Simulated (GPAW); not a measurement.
## Energy-loss spectra of MgB2 at finite momentum

What would EELS show for MgB2 at finite q?

Main program and level: GPAW 26.7.0; DFT, PBE, plane-wave PAW (GPAW data sets), scalar-relativistic, RPA, finite momentum transfer.

Report form: the programs' logs are mostly left out.

## (1) The structure

The structure is hexagonal, space group P6/mmm (No. 191). The conventional cell has a = 3.085 Å, b = 3.085 Å, c = 3.523 Å, α = 90.00°, β = 90.00°, γ = 120.00°. Mg has 12 B at 2.51 Å nearest. Nearest to B lie 3 B at 1.78 Å and 6 Mg at 2.51 Å. Farther neighbours are not listed.

As a file:

```
Mg B
1.0
     3.08500    0.00000    0.00000
    -1.54250    2.67169    0.00000
     0.00000    0.00000    3.52300
Mg B
1 2
Direct
  0.00000 0.00000 0.00000
  0.66667 0.33333 0.50000
  0.33333 0.66667 0.50000
```

## (2) Ground state

The self-consistent density comes first; it also tells whether there is a gap, which decides the occupations and the need for a Drude term.

This step: DFT, PBE, plane-wave PAW (GPAW data sets), scalar-relativistic, ground state (GPAW 26.7.0).

File gs.py:

```python
from ase import Atoms
from ase.dft.bandgap import bandgap
from gpaw import GPAW, PW, FermiDirac

atoms = Atoms(['Mg', 'B', 'B'],
              cell=[[3.085000000014, 0.000000000000, 0.000000000000],
                    [-1.542500000007, 2.671688370688, 0.000000000000],
                    [0.000000000000, 0.000000000000, 3.523000000000]],
              scaled_positions=[[0.000000000000, 0.000000000000, 0.000000000000],
                                [0.666666666667, 0.333333333333, 0.500000000000],
                                [0.333333333333, 0.666666666667, 0.500000000000]],
              pbc=[True, True, True])
atoms.calc = GPAW(mode=PW(400), xc='PBE', kpts={'size': (9, 9, 6), 'gamma': True},
                  occupations=FermiDirac(0.05), maxiter=150, txt='gs.txt')
print('energy (eV)', atoms.get_potential_energy())
print('Fermi level (eV)', atoms.calc.get_fermi_level())
print('valence electrons', atoms.calc.get_number_of_electrons())
print('gap (eV)', bandgap(atoms.calc, output=None)[0])
print('direct gap (eV)', bandgap(atoms.calc, direct=True, output=None)[0])
atoms.calc.write('gs.gpw')
```

Launch:

```bash
$ OMP_NUM_THREADS=1 python gs.py
```

The job ended after 6.2 s (1 thread of Arm Neoverse V2, shared host; peak memory 0.13 GiB).

Numbers from this step:

| Item | Value |
| --- | --- |
| energy | -15.32 eV |
| Fermi energy | 7.128 eV |
| electrons | 16 |

There are states at the Fermi level within the smearing, so the occupations stay smeared.

## (3) Bands for the response

The response needs many more empty bands than the density does.

This step: DFT, PBE, plane-wave PAW (GPAW data sets), scalar-relativistic, bands at fixed density (GPAW 26.7.0).

File nscf.py:

```python
from ase.dft.bandgap import bandgap
from gpaw import GPAW, FermiDirac

calc = GPAW('gs.gpw').fixed_density(kpts={'size': (18, 18, 18), 'gamma': True}, nbands=31, convergence={'bands': 25},
                                    occupations=FermiDirac(0.05), txt='nscf.txt')
print('gap (eV)', bandgap(calc, output=None)[0])
print('direct gap (eV)', bandgap(calc, direct=True, output=None)[0])
print('top band over the Fermi level (eV)', min(calc.get_eigenvalues(kpt=k)[24] for k in range(len(calc.get_ibz_k_points()))) - calc.get_fermi_level())
calc.write('full.gpw', mode='all')
```

Launch:

```bash
$ OMP_NUM_THREADS=1 python nscf.py
```

Run time: 76 s. Hardware: 1 thread; peak memory 0.28 GiB.

## (4) Loss at finite momentum

At finite momentum transfer the loss function −Im 1/ε shows plasmons and single-particle transitions.

This step: DFT, PBE, plane-wave PAW (GPAW data sets), scalar-relativistic, RPA, finite momentum transfer (GPAW 26.7.0).

File eels.py:

```python
import numpy as np
from gpaw.response.df import DielectricFunction

df = DielectricFunction('full.gpw', frequencies={'type': 'nonlinear', 'domega0': 0.03, 'omega2': 8},
                        ecut=80,
                        eta=0.15,
                        nbands=25,
                        txt='df.txt')
for i, q_c in enumerate([[0.0000000000, 0.0555555556, 0.0000000000], [0.0000000000, 0.1666666667, 0.0000000000], [0.0000000000, 0.3333333333, 0.0000000000], [0.0000000000, 0.5000000000, 0.0000000000], [0.0000000000, 0.7777777778, 0.0000000000], [0.0000000000, 1.0000000000, 0.0000000000]]):
    df.get_eels_spectrum(xc='RPA', q_c=np.array(q_c), filename=f'eels_{i}.csv')
```

Launch:

```bash
$ OMP_NUM_THREADS=1 python eels.py
```

The job ended after 2 min (1 thread; peak memory 0.29 GiB).

Numbers from this step:

* centre of weight of the strongest loss peak in the window: 20.35 eV

The loss function −Im 1/ε(q,E) has structure finer than the step of the table below, so its rows give means over 1 eV, whole bins alone (the curve runs from 0 to 23.7 eV). Peaks (eV: height): q = 0.13 Å⁻¹ 20.6: 3.82; q = 0.39 Å⁻¹ 20.8: 3.60; q = 0.78 Å⁻¹ 21.9: 3.35.

The momentum lies along (0.00, 1.00, 0.00); shown as far as the bands summed reach, 24 eV; sum at mesh points, not converged in k. The loss function −Im 1/ε(q,E) by energy loss; means over each step:

| energy loss (eV) | q = 0.13 Å⁻¹ | q = 0.39 Å⁻¹ | q = 0.78 Å⁻¹ | q = 1.18 Å⁻¹ | q = 1.83 Å⁻¹ |
| --- | --- | --- | --- | --- | --- |
| 1 | 0.0114 | 0.0197 | 0.0129 | 0.00997 | 0.0209 |
| 2 | 0.0789 | 0.0632 | 0.0354 | 0.0241 | 0.0443 |
| 3 | 0.134 | 0.0961 | 0.0842 | 0.0672 | 0.0674 |
| 4 | 0.333 | 0.180 | 0.150 | 0.164 | 0.0732 |
| 5 | 0.138 | 0.295 | 0.128 | 0.130 | 0.0757 |
| 6 | 0.0881 | 0.130 | 0.183 | 0.109 | 0.0746 |
| 7 | 0.0777 | 0.0803 | 0.216 | 0.119 | 0.0704 |
| 8 | 0.0982 | 0.0983 | 0.135 | 0.124 | 0.0920 |
| 9 | 0.157 | 0.123 | 0.140 | 0.170 | 0.116 |
| 10 | 0.188 | 0.170 | 0.159 | 0.184 | 0.135 |
| 11 | 0.251 | 0.217 | 0.171 | 0.196 | 0.170 |
| 12 | 0.306 | 0.271 | 0.215 | 0.219 | 0.209 |
| 13 | 0.385 | 0.364 | 0.258 | 0.242 | 0.209 |
| 14 | 0.549 | 0.492 | 0.364 | 0.279 | 0.237 |
| 15 | 0.655 | 0.639 | 0.453 | 0.318 | 0.255 |
| 16 | 1.05 | 0.814 | 0.579 | 0.372 | 0.266 |
| 17 | 1.32 | 1.12 | 0.732 | 0.441 | 0.318 |
| 18 | 1.86 | 1.54 | 0.939 | 0.657 | 0.354 |
| 19 | 2.69 | 2.27 | 1.20 | 0.723 | 0.427 |
| 20 | 3.46 | 3.00 | 1.76 | 0.893 | 0.443 |
| 21 | 3.26 | 3.47 | 2.61 | 1.33 | 0.576 |
| 22 | 2.42 | 2.76 | 3.16 | 1.80 | 0.635 |
| 23 | 1.65 | 1.86 | 2.46 | 2.01 | 0.692 |

## (5) Outcome

```
centre of weight of the strongest loss peak in the window (loss at finite momentum, q = 0.13 per Å) : 20.4 eV
```

What this shows: At q = 0.13 Å⁻¹ the loss function has distinct maxima near 4.0 eV and 20.5 eV. Heights and fine structure depend on the k-mesh and the broadening typed. The window ends at 24 eV, and stronger loss can lie above it. 

[Machine, clock and banner lines and Python warnings are left out of the logs.]

[Logs are printed without paths, hosts, clocks, repeated set-up lines and the standing remarks that a program may print on its own settings, such as how far it seeks lower states.]

[Hosts, paths, dates, database ids (printed as entryN), source tags and the programs' standing remarks are cut or masked in the printed files.]
